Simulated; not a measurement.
## LaGaO3, mode at q = (-0.5, -0.5, -0.5) of 213.0i cm⁻¹, pattern of space group no. 140: energy from the parent against largest atomic shift, fitted and tested on a withheld row

System: LaGaO3, mode at q = (-0.5, -0.5, -0.5) of 213.0i cm⁻¹, pattern of space group no. 140, 2 La, 2 Ga and 6 O in the cell. Cell as run: a = 5.466, b = 5.466, c = 5.466 Å, angles 90.0, 60.0, 60.0°, 10 atoms. From the study “What LaGaO3 (Pm-3m) distorts into”.

Method: DFT PBEsol, scalar-relativistic, plane waves, PAW; PAW set soft_1. Settings shared by all rows: cutoff 420 eV. Each path keeps the symmetry of its pattern, so a lower phase may lie along a pattern not tried. Spin-orbit coupling is left out, which can matter for the heavy elements here.

Computed values, one withheld:

```
largest atomic shift (Å)  energy from the parent (meV/atom)
                       0                               0.00
                    0.04                              -0.85
                    0.08                                  ?
                    0.14                              -9.68
                    0.22                             -21.27
                    0.32                             -35.54
                    0.45                             -39.72
                     0.6                               4.38
```

**Question.** Choose a law, fit it, and give the withheld energy from the parent (largest atomic shift = 0.08 Å).

**Law.** Measured from the parent, where it is zero, the energy is expanded in even powers of the amplitude, as for a mode whose two signs are alike. In symbols, E = c2 u² + c4 u⁴ + c6 u⁶, with energy from the parent in meV/atom.

**Fit.** Least squares on 6 rows gives c2 = -521.087, c4 = 1766.06 and c6 = -791.219.

| largest atomic shift (Å) | computed | fit | computed − fit |
| --- | --- | --- | --- |
| 0.04 | -0.85 | -0.829 | -0.021 |
| 0.14 | -9.68 | -9.541 | -0.139 |
| 0.22 | -21.27 | -21.173 | -0.097 |
| 0.32 | -35.54 | -35.690 | 0.150 |
| 0.45 | -39.72 | -39.671 | -0.049 |
| 0.6 | 4.38 | 4.375 | 0.005 |

The quadratic term is negative, so the parent is unstable along this mode; the fit's minimum lies at u = 0.408 Å, 41.5 meV/atom down.

**Prediction.** At largest atomic shift = 0.08 Å the law predicts -3.263 meV/atom. The computed value is -3.33 meV/atom, 0.067 below the prediction. The row lies between fitted rows, so this is an interpolation. The miss is smaller than the rms residual of the fit, 0.095.

Measured cost of this study's runs, whether or not they are used above (PBEsol, LaGaO3, cutoff 420 eV), all on 4 threads of Arm Neoverse V1, shared host:

| run | atoms | k-mesh | q-mesh | runs | wall time |
| --- | --- | --- | --- | --- | --- |
| SCF | 5 | 6×6×6 | – | 1 | 1.9 s |
| cell relaxation | 5 | 6×6×6 | – | 1 | 4.7 s |
| cell relaxation | 5 | 8×8×8 | – | 1 | 2.7 s |
| DFPT phonons and Raman tensors | 5 | 8×8×8 | – | 1 | 2.5 min |
| DFPT phonons | 5 | 8×8×8 | 4×4×4 | 3 | 13 to 15 min each |
| SCF | 5 | 8×8×8 | – | 2 | 1.2 to 1.3 s each |
| SCF | 10 | 6×6×6 | – | 8 | 2.4 to 5.2 s each |

[Logs are printed without paths, hosts, clocks, repeated set-up lines and the standing remarks that a program may print on its own settings, such as how far it seeks lower states.]

[Hosts, paths, dates, database ids (printed as entryN), source tags and the programs' standing remarks are cut or masked in the printed files.]
